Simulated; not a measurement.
# Zr_Si in Si3N4 (P6_3/m), charge +1

One charge state (+1) of a substitutional impurity in Si3N4 (P6_3/m), run in a cell of 126 host atoms with 1 Si taken out and 1 Zr put in.

Program: an electronic-structure code. Level of theory: plane-wave PAW DFT, PBEsol; relaxation and single points of a defect supercell at fixed charge in a uniform background. Results are calculated unless marked as measured.

**1. Starting point**

The cell holds 126 atoms: 53 Si, 72 N and 1 Zr. Its edges and angles: a = 13.206 Å, b = 13.206 Å, c = 8.731 Å, α = 90.0°, β = 90.0°, γ = 120.0°. It derives from Si3N4 (space group P6_3/m). Nearest the centre at fractional (0.353, 0.473, 0.583): Zr44 at 0.00 Å, N62 at 1.73 Å, N113 at 1.74 Å, N71 at 1.74 Å, N67 at 1.74 Å, Si86 at 2.91 Å, Si2 at 2.91 Å, Si56 at 3.00 Å. The cell carries charge +1.

The host's dielectric constants go in as inputs: (4.29, 4.29, 4.37) for the electrons alone, (8.29, 8.29, 8.25) with the ions, from a response run on this crystal (DFPT, PBEsol) at that run's own cell.

The cell's shortest repeat is 8.7 Å.

Spin is on, and the cell's moment is fixed at 1 μB.

**2. Relaxation, PBEsol**

Each atom starts 0.05 Å or so off its site in a random direction: a symmetric start keeps its symmetry, and would miss off-centre moves and Jahn–Teller distortions. Forces are taken at one point at (¼, ¼, ¼). The cell holds 1 electron fewer than the neutral one, with a uniform background that keeps it neutral on the whole. The electron count is odd, so at least one spin is unpaired; this run locks the moment at 1 μB.

Contents of qp1_M1.relax/input.yaml:

```yaml
crystal:
  lattice:
    - [11.43668588, 6.60297367, 0.0]
    - [-11.43668588, 6.60297367, 0.0]
    - [0.0, 0.0, 8.73076733]
  atoms:
    - { symbol: Si, position: [0.01950046, 0.80655545, 0.25] }
    - { symbol: Si, position: [0.3528338, 0.47322211, 0.25] }
    - { symbol: Si, position: [0.68616713, 0.13988878, 0.25] }
    - { symbol: Si, position: [0.21294502, 0.01950046, 0.08333333] }
    - { symbol: Si, position: [0.54627835, 0.68616713, 0.08333333] }
    - { symbol: Si, position: [0.87961168, 0.3528338, 0.08333333] }
    - { symbol: Si, position: [0.13988878, 0.45372165, 0.08333333] }
    - { symbol: Si, position: [0.47322211, 0.12038832, 0.08333333] }
    - { symbol: Si, position: [0.80655545, 0.78705498, 0.08333333] }
    - { symbol: Si, position: [0.19344455, 0.21294502, 0.25] }
    - { symbol: Si, position: [0.52677789, 0.87961168, 0.25] }
    - { symbol: Si, position: [0.86011122, 0.54627835, 0.25] }
    - { symbol: Si, position: [0.12038832, 0.6471662, 0.25] }
    - { symbol: Si, position: [0.45372165, 0.31383287, 0.25] }
    - { symbol: Si, position: [0.78705498, 0.98049954, 0.25] }
    - { symbol: Si, position: [0.31383287, 0.86011122, 0.08333333] }
    - { symbol: Si, position: [0.6471662, 0.52677789, 0.08333333] }
    - { symbol: Si, position: [0.98049954, 0.19344455, 0.08333333] }
    - { symbol: "N", position: [0.0, 0.66666667, 0.25] }
    - { symbol: "N", position: [0.33333333, 0.33333333, 0.25] }
    - { symbol: "N", position: [0.66666667, 0.0, 0.25] }
    - { symbol: "N", position: [0.0, 0.33333333, 0.08333333] }
    - { symbol: "N", position: [0.33333333, 0.0, 0.08333333] }
    - { symbol: "N", position: [0.66666667, 0.66666667, 0.08333333] }
    - { symbol: "N", position: [0.21345843, 0.45653274, 0.25] }
    - { symbol: "N", position: [0.54679176, 0.12319941, 0.25] }
    - { symbol: "N", position: [0.8801251, 0.78986608, 0.25] }
    - { symbol: "N", position: [0.09025902, 0.8801251, 0.08333333] }
    - { symbol: "N", position: [0.42359235, 0.54679176, 0.08333333] }
    - { symbol: "N", position: [0.75692569, 0.21345843, 0.08333333] }
    - { symbol: "N", position: [0.12319941, 0.57640765, 0.08333333] }
    - { symbol: "N", position: [0.45653274, 0.24307431, 0.08333333] }
    - { symbol: "N", position: [0.78986608, 0.90974098, 0.08333333] }
    - { symbol: "N", position: [0.21013392, 0.09025902, 0.25] }
    - { symbol: "N", position: [0.54346726, 0.75692569, 0.25] }
    - { symbol: "N", position: [0.87680059, 0.42359235, 0.25] }
    - { symbol: "N", position: [0.1198749, 0.21013392, 0.08333333] }
    - { symbol: "N", position: [0.45320824, 0.87680059, 0.08333333] }
    - { symbol: "N", position: [0.78654157, 0.54346726, 0.08333333] }
    - { symbol: "N", position: [0.24307431, 0.78654157, 0.25] }
    - { symbol: "N", position: [0.57640765, 0.45320824, 0.25] }
    - { symbol: "N", position: [0.90974098, 0.1198749, 0.25] }
    - { symbol: Si, position: [0.01950046, 0.80655545, 0.58333333] }
    - { symbol: Zr, position: [0.3528338, 0.47322211, 0.58333333] }
    - { symbol: Si, position: [0.68616713, 0.13988878, 0.58333333] }
    - { symbol: Si, position: [0.21294502, 0.01950046, 0.41666667] }
    - { symbol: Si, position: [0.54627835, 0.68616713, 0.41666667] }
    - { symbol: Si, position: [0.87961168, 0.3528338, 0.41666667] }
    - { symbol: Si, position: [0.13988878, 0.45372165, 0.41666667] }
    - { symbol: Si, position: [0.47322211, 0.12038832, 0.41666667] }
    - { symbol: Si, position: [0.80655545, 0.78705498, 0.41666667] }
    - { symbol: Si, position: [0.19344455, 0.21294502, 0.58333333] }
    - { symbol: Si, position: [0.52677789, 0.87961168, 0.58333333] }
    - { symbol: Si, position: [0.86011122, 0.54627835, 0.58333333] }
    - { symbol: Si, position: [0.12038832, 0.6471662, 0.58333333] }
    - { symbol: Si, position: [0.45372165, 0.31383287, 0.58333333] }
    - { symbol: Si, position: [0.78705498, 0.98049954, 0.58333333] }
    - { symbol: Si, position: [0.31383287, 0.86011122, 0.41666667] }
    - { symbol: Si, position: [0.6471662, 0.52677789, 0.41666667] }
    - { symbol: Si, position: [0.98049954, 0.19344455, 0.41666667] }
    - { symbol: "N", position: [0.0, 0.66666667, 0.58333333] }
    - { symbol: "N", position: [0.33333333, 0.33333333, 0.58333333] }
    - { symbol: "N", position: [0.66666667, 0.0, 0.58333333] }
    - { symbol: "N", position: [0.0, 0.33333333, 0.41666667] }
    - { symbol: "N", position: [0.33333333, 0.0, 0.41666667] }
    - { symbol: "N", position: [0.66666667, 0.66666667, 0.41666667] }
    - { symbol: "N", position: [0.21345843, 0.45653274, 0.58333333] }
    - { symbol: "N", position: [0.54679176, 0.12319941, 0.58333333] }
    - { symbol: "N", position: [0.8801251, 0.78986608, 0.58333333] }
    - { symbol: "N", position: [0.09025902, 0.8801251, 0.41666667] }
    - { symbol: "N", position: [0.42359235, 0.54679176, 0.41666667] }
    - { symbol: "N", position: [0.75692569, 0.21345843, 0.41666667] }
    - { symbol: "N", position: [0.12319941, 0.57640765, 0.41666667] }
    - { symbol: "N", position: [0.45653274, 0.24307431, 0.41666667] }
    - { symbol: "N", position: [0.78986608, 0.90974098, 0.41666667] }
    - { symbol: "N", position: [0.21013392, 0.09025902, 0.58333333] }
    - { symbol: "N", position: [0.54346726, 0.75692569, 0.58333333] }
    - { symbol: "N", position: [0.87680059, 0.42359235, 0.58333333] }
    - { symbol: "N", position: [0.1198749, 0.21013392, 0.41666667] }
    - { symbol: "N", position: [0.45320824, 0.87680059, 0.41666667] }
    - { symbol: "N", position: [0.78654157, 0.54346726, 0.41666667] }
    - { symbol: "N", position: [0.24307431, 0.78654157, 0.58333333] }
    - { symbol: "N", position: [0.57640765, 0.45320824, 0.58333333] }
    - { symbol: "N", position: [0.90974098, 0.1198749, 0.58333333] }
    - { symbol: Si, position: [0.01950046, 0.80655545, 0.91666667] }
    - { symbol: Si, position: [0.3528338, 0.47322211, 0.91666667] }
    - { symbol: Si, position: [0.68616713, 0.13988878, 0.91666667] }
    - { symbol: Si, position: [0.21294502, 0.01950046, 0.75] }
    - { symbol: Si, position: [0.54627835, 0.68616713, 0.75] }
    - { symbol: Si, position: [0.87961168, 0.3528338, 0.75] }
    - { symbol: Si, position: [0.13988878, 0.45372165, 0.75] }
    - { symbol: Si, position: [0.47322211, 0.12038832, 0.75] }
    - { symbol: Si, position: [0.80655545, 0.78705498, 0.75] }
    - { symbol: Si, position: [0.19344455, 0.21294502, 0.91666667] }
    - { symbol: Si, position: [0.52677789, 0.87961168, 0.91666667] }
    - { symbol: Si, position: [0.86011122, 0.54627835, 0.91666667] }
    - { symbol: Si, position: [0.12038832, 0.6471662, 0.91666667] }
    - { symbol: Si, position: [0.45372165, 0.31383287, 0.91666667] }
    - { symbol: Si, position: [0.78705498, 0.98049954, 0.91666667] }
    - { symbol: Si, position: [0.31383287, 0.86011122, 0.75] }
    - { symbol: Si, position: [0.6471662, 0.52677789, 0.75] }
    - { symbol: Si, position: [0.98049954, 0.19344455, 0.75] }
    - { symbol: "N", position: [0.0, 0.66666667, 0.91666667] }
    - { symbol: "N", position: [0.33333333, 0.33333333, 0.91666667] }
    - { symbol: "N", position: [0.66666667, 0.0, 0.91666667] }
    - { symbol: "N", position: [0.0, 0.33333333, 0.75] }
    - { symbol: "N", position: [0.33333333, 0.0, 0.75] }
    - { symbol: "N", position: [0.66666667, 0.66666667, 0.75] }
    - { symbol: "N", position: [0.21345843, 0.45653274, 0.91666667] }
    - { symbol: "N", position: [0.54679176, 0.12319941, 0.91666667] }
    - { symbol: "N", position: [0.8801251, 0.78986608, 0.91666667] }
    - { symbol: "N", position: [0.09025902, 0.8801251, 0.75] }
    - { symbol: "N", position: [0.42359235, 0.54679176, 0.75] }
    - { symbol: "N", position: [0.75692569, 0.21345843, 0.75] }
    - { symbol: "N", position: [0.12319941, 0.57640765, 0.75] }
    - { symbol: "N", position: [0.45653274, 0.24307431, 0.75] }
    - { symbol: "N", position: [0.78986608, 0.90974098, 0.75] }
    - { symbol: "N", position: [0.21013392, 0.09025902, 0.91666667] }
    - { symbol: "N", position: [0.54346726, 0.75692569, 0.91666667] }
    - { symbol: "N", position: [0.87680059, 0.42359235, 0.91666667] }
    - { symbol: "N", position: [0.1198749, 0.21013392, 0.75] }
    - { symbol: "N", position: [0.45320824, 0.87680059, 0.75] }
    - { symbol: "N", position: [0.78654157, 0.54346726, 0.75] }
    - { symbol: "N", position: [0.24307431, 0.78654157, 0.91666667] }
    - { symbol: "N", position: [0.57640765, 0.45320824, 0.91666667] }
    - { symbol: "N", position: [0.90974098, 0.1198749, 0.91666667] }
  host:
    repeats: [1, 1, 3]
    atoms:
      - { symbol: Si, position: [0.01950046, 0.80655545, 0.75] }
      - { symbol: Si, position: [0.3528338, 0.47322211, 0.75] }
      # ... 40 more atoms of the perfect host
total_charge: 1
basis:
  ecutwfc: 420
  xc_grid: 2
hamiltonian:
  xc: pbesol
  pseudopotentials: { kind: paw, paw: { folder: soft_1 }, xc_functional: pbe }
kpoints:
  mp_grid: { grid: [1, 1, 1], shift: [0.25, 0.25, 0.25] }
magnetization:
  spin_polarized: true
  initial_magnetization: 1
  spin_locking: { lock_magnetization: hard }
scf:
  occupations: { method: fixed }
  max_iter: 60
output:
  forces: true
  charged_corrections:
    epsilon: [4.29, 4.29, 4.37]
    static_epsilon: [8.29, 8.29, 8.25]
    defect_position: [0.352834, 0.473222, 0.583333]
relax:
  f_tol: 0.02
  max_steps: 80
  random_displacement: { amplitude: 0.05, seed: 4638 }
checkpoint:
  write: "../qp1_M1.relax.run"
  compress: false
  write_wavefunctions: true
  write_every: 100000
```

Command:

```sh
dft run input.yaml --threads 4 --pin off --max-ram 15073MiB --backend cpu --events-out ev --progress --plain --runs-dir out
```

Numbers of over 12 decimals in the logs are rounded to 6 here.

What it wrote:

```text
[... repeated set-up lines and file paths are left out, and long positions are rounded to six places ...]
Engine: dft, x86_64-unknown-linux-gnu
Pseudopotentials: kind: paw
Pseudopotential: Si, paw, valence charge 4, recommended cutoff 420 eV (normal), soft_1/Si.paw
Pseudopotential: N, paw, valence charge 5, recommended cutoff 420 eV (normal), soft_1/N.paw
Pseudopotential: Zr, paw, valence charge 12, recommended cutoff 420 eV (normal), soft_1/Zr.paw
Functional definition: PBEsol
  exchange = pbesol_x
  correlation = pbesol_c
Crystal: 126 atoms, lattice volume = 1318.628 Å³
Basis set: ecut = 420 eV, 25805 PW (Γ), exchange–correlation on 180×180×120 points (8 copies of the dense FFT grid, shifted against one another)
Bands: 418, of which v1, the nominal top of the filled ones, is band 292 counted from 1 (291 counted from 0)
Symmetry: 1 space group operations
k-points: 1
Non-local potential: Si, projectors of the file, l = 0: 2, l = 1: 2, l = 2: 1
Non-local potential: N, projectors of the file, l = 0: 2, l = 1: 2, l = 2: 1
Non-local potential: Zr, projectors of the file, l = 0: 3, l = 1: 2, l = 2: 2, l = 3: 1
PAW form: soft (Blöchl's): semilocal exchange-correlation on the pseudo side does not see the compensation charge
PAW frozen core: Si, regenerated for the run's functional, and the local potential with it (the file was generated under x = pbe(κ = 0.804, μ = 0.219515), c = pbe(β = 0.066725))
PAW frozen core: N, regenerated for the run's functional, and the local potential with it (the file was generated under x = pbe(κ = 0.804, μ = 0.219515), c = pbe(β = 0.066725))
PAW frozen core: Zr, regenerated for the run's functional, and the local potential with it (the file was generated under x = pbe(κ = 0.804, μ = 0.219515), c = pbe(β = 0.066725))
PAW one-centre angular grid: Si, 110 points (default); XC on 64 Gauss nodes
PAW one-centre angular grid: N, 110 points (default); XC on 64 Gauss nodes
PAW one-centre angular grid: Zr, 590 points (default); XC on 64 Gauss nodes
Initial density: superposition of atomic densities (chi_scale 0.1, normalization cell, long waves kept (reshape's long-wave potential 0.41 eV rms))
Starting moments: Σ|m| = 1 μB on 126 of 126 sites
Initial wavefunctions: pseudopotential atomic-orbital guess
Functional: x = pbesol(κ = 0.804, μ = 0.123457), c = pbesol(β = 0.046)
SCF iter   1: F=—  HF=-64575.014169 eV  |F-HF|=—  |Δ(HF+E_count)|=         —  Δρ=7.53e-2 (↑7.53e-2 ↓7.49e-2)  dr2=3.31e2  dr2_m=1.31e-1  M=1.000 μB ∫|m|=1.019 μB  β_m=0.30  ethr=3.10e-3  ⟨swp⟩=5.0  Hψ=3306  notcnv=0  defer=248
preconditioner: auto → Resta (q_TF=auto, 2.381 Å⁻¹)  ε∞=3.6  [insulator: Δε(μ)=0.130 eV  Ē_g=15.168 eV  n_scr=282 (ndim 8)  ℏωp=24.5 eV  f_vac=0.010  ε∞_Penn≈3.6]
spin=Collinear: Resta preconditioning applied to the charge; magnetization (m = ρ↑ − ρ↓) channel mixes plain (no charge-response kernel on spin).
SCF iter   2: F=—  HF=-64495.758100 eV  |F-HF|=—  |Δ(HF+E_count)|=    7.93e1  Δρ=3.90e-2 (↑3.90e-2 ↓3.87e-2)  dr2=9.09e1  dr2_m=1.86e-2  M=1.000 μB ∫|m|=1.026 μB  β_m=0.45  ethr=3.10e-3  ⟨swp⟩=3.0  Hψ=1450  notcnv=0  defer=247
SCF iter   3: F=—  HF=-64469.870809 eV  |F-HF|=—  |Δ(HF+E_count)|=    2.59e1  Δρ=1.67e-2 (↑1.39e-2 ↓1.67e-2)  dr2=8.81e0  dr2_m=1.94e-1  M=1.000 μB ∫|m|=1.110 μB  β_m=0.56  ethr=3.10e-3  ⟨swp⟩=4.5  Hψ=2056  notcnv=0  defer=248
SCF iter   4: F=—  HF=-64469.263429 eV  |F-HF|=—  |Δ(HF+E_count)|=   6.07e-1  Δρ=9.86e-3 (↑6.85e-3 ↓9.86e-3)  dr2=3.81e0  dr2_m=9.47e-2  M=1.000 μB ∫|m|=1.119 μB  β_m=0.57  ethr=1.51e-3  ⟨swp⟩=4.0  Hψ=1186  notcnv=0  defer=249
SCF iter   5: F=—  HF=-64468.772372 eV  |F-HF|=—  |Δ(HF+E_count)|=   4.91e-1  Δρ=5.47e-3 (↑2.22e-3 ↓5.47e-3)  dr2=1.17e0  dr2_m=5.93e-2  M=1.000 μB ∫|m|=1.116 μB  β_m=0.55  ethr=6.53e-4  ⟨swp⟩=2.5  Hψ=889  notcnv=0  defer=249
[...]
Magnetization: 1.0000 μB (292.0000 up, 291.0000 down)
Absolute magnetization: 1.0867 μB (∫|ρ↑−ρ↓|, with the PAW one-centre terms)
Spin contamination: 0.0003 ħ² per cell (⟨S²⟩ above its minimum at these occupations)
Per-site moments (μB) at R_I (Å): [(-8.340794544398544e-5, 0.712486), (-6.339812856400327e-5, 0.695494), (-8.952482516090248e-5, 0.711317), [... 123 left out ...]
Free energy (F): -64478.525687 eV
Harris-Foulkes:  -64478.525687 eV  (|F-HF|=4.38e-9)
Internal energy: -64478.525687 eV  (E = F + TS)
E sigma→0 (E₀):  -64478.525687 eV
Fermi energy:    7.986655 (↑ 7.983933, ↓ 7.986655) eV
--- Per-component energies (eV) ---
  E_band       = 384.619706
  E_kinetic    = 12227.219321
  E_local      = -19131.233481  (includes V_loc(G=0)·N_el)
  E_nonlocal   = 3729.922694
  E_hartree    = 6755.903918
  E_xc         = -7467.330036
  E_vxc        = -8260.301726  (∫ρ·V_xc dr)
  E_paw        = -38208.032194  (= ΣΔE_a)
  E_vpaw       = -1692.859792  (= ΣTr[D̂ρ^β])
  E_aug_tail   = 0.064634  (compensation charges beyond the density's cutoff)
  E_ewald      = -22388.902094
  E_core_change = 3.861553  (= ΣΔE_core)
  E_smearing   = -0.000000  (= −TS)
  E_closure    = 0.000000  (closes the sum)
  E_deformation_potential = 16.478158  (in the stress; not in F)
  Σ components = -64478.525687   (vs F -64478.525687, Δ=0.00e0)
--- Forces (eV/Å), atoms counted from 1 ---
  atom   1  Si     0.00094292    -0.00037567     0.00040526
  atom   2  Si     0.00007220    -0.00069357    -0.00019659
  [... 41 atoms left out ...]
  atom  44  Zr     0.00157053     0.00069581     0.00111954
  [... 2 atoms left out ...]
  atom  47  Si     0.00011386     0.00096765    -0.00007957
  [... 4 atoms left out ...]
  atom  52  Si    -0.00025913    -0.00308187     0.00165607
  [... 3 atoms left out ...]
  atom  56  Si     0.00307262     0.00190526     0.00038146
  [... 5 atoms left out ...]
  atom  62  N     -0.00306040    -0.00013856    -0.00008215
  [... 4 atoms left out ...]
  atom  67  N     -0.00158615     0.00025896     0.00009271
  [... 3 atoms left out ...]
  atom  71  N      0.00097048    -0.00007529    -0.00004564
  [... 14 atoms left out ...]
  atom  86  Si    -0.00018770    -0.00042244    -0.00132072
  [... 26 atoms left out ...]
  atom 113  N      0.00046925    -0.00184677    -0.00109100
  [... 13 atoms left out ...]
  max |Σ_I F_I| component: 1.59e-5 eV/Å
--- Charged-cell corrections in eV (Makov–Payne, q = +1.000 e, ε = [8.290, 8.290, 8.250]) ---
  F (periodic)     = -64478.525687  (uncorrected; the corrections below are reported, never added to it)
  E_corr1          = +0.218289  (monopole, q²α_M/2ε̄L, of the cell on which ε is isotropic)
  F Makov-Payne    = -64478.307397  (F + E_corr1; no measured alignment; for a localised charge, not one spread in a band: unchecked)
  no potential alignment in this run, which stands beside a crystal: run the host's input off dft write-host-input, and read the two finished runs by dft place-levels (neither reads a slab, a wire or a sheet, whose cell leaves a vacuum)
--- Band table (eV) ---
  k-point 0 ↑: bands = ["-39.1518", "-17.7054", "-17.6334", "-17.5074", [... 410 left out ...] "17.2221", "17.2467", "17.3030", "17.3264"]
  k-point 0 ↓: bands = ["-39.1523", "-17.7056", "-17.6337", "-17.5070", [... 410 left out ...] "17.2279", "17.2525", "17.3086", "17.3326"]
--- Relaxed structure (6 steps of the walk, 6 accepted, 0 SCFs on fresh bases) ---
  F+E_penalty+E_count = -64478.52568693 eV   max|allowed force component| = 3.160e-3 eV/Å
  atoms:
    - { symbol: Si, position: [0.019420, 0.805845, 0.248360] }
    - { symbol: Si, position: [0.353477, 0.476456, 0.243818] }
    [... 41 atoms left out ...]
    - { symbol: Zr, position: [0.364545, 0.475323, 0.582986] }
    [... 2 atoms left out ...]
    - { symbol: Si, position: [0.555284, 0.695550, 0.410346] }
    [... 4 atoms left out ...]
    - { symbol: Si, position: [0.186844, 0.201199, 0.582993] }
    [... 3 atoms left out ...]
    - { symbol: Si, position: [0.455529, 0.307359, 0.582975] }
    [... 5 atoms left out ...]
    - { symbol: N, position: [0.328356, 0.309227, 0.583206] }
    [... 4 atoms left out ...]
    - { symbol: N, position: [0.202943, 0.455843, 0.583112] }
    [... 3 atoms left out ...]
    - { symbol: N, position: [0.437056, 0.559494, 0.390154] }
    [... 14 atoms left out ...]
    - { symbol: Si, position: [0.353488, 0.476214, 0.922267] }
    [... 26 atoms left out ...]
    - { symbol: N, position: [0.437407, 0.559082, 0.775822] }
    [... 13 atoms left out ...]
[key lines of the parts left out:]
SCF converged after 8 iterations
```

It took 8.7 min on 4 threads of Intel Xeon Platinum 8259CL at 2.50GHz (Skylake/Cascade Lake), shared host; peak memory 5.7 GiB.

Relaxation path:

```csv
step,energy less that of the first step (eV),largest force component (eV/Å)
1,0.0000,12.9028
2,-7.6037,3.4626
3,-9.8006,0.4081
4,-9.8537,0.0761
5,-9.8556,0.0245
6,-9.8557,0.0032
```

The atoms that moved most (Å, from the sites as typed, ahead of the random displacement, the mean shift of all atoms taken out):

```csv
atom,dx,dy,dz,length
N62,0.220,-0.196,0.001,0.295
N71,0.010,0.169,-0.229,0.285
N113,0.019,0.168,0.228,0.284
N76,0.028,-0.155,0.000,0.158
Zr44,0.111,0.087,-0.001,0.141
Si52,0.060,-0.125,-0.001,0.139
N67,-0.111,-0.078,0.000,0.136
N83,-0.129,-0.041,-0.001,0.135
```

The largest force component ends at 0.0032 eV/Å, within the tolerance of 0.02 eV/Å. The energy fell by 9.86 eV, counted from the randomly displaced start.

Neighbours of Zr44 at the end:

```csv
atom,distance (Å)
N113,1.980
N71,1.981
N62,1.998
N67,2.018
N83,2.821
Si2,2.965
Si86,2.966
Si56,3.005
```

(Part 1 of 2 ends here.)

[Logs are printed without paths, hosts, clocks, repeated set-up lines and the standing remarks that a program may print on its own settings, such as how far it seeks lower states.]

[Hosts, paths, dates, database ids (printed as entryN), source tags and the programs' standing remarks are cut or masked in the printed files.]

[A defect's name tells the site on which it was built; relaxed atoms can leave that site.]

[For some hosts the program warned that the k-mesh of the response run may be too coarse for force constants and the static dielectric constant; such warnings are not shown here.]
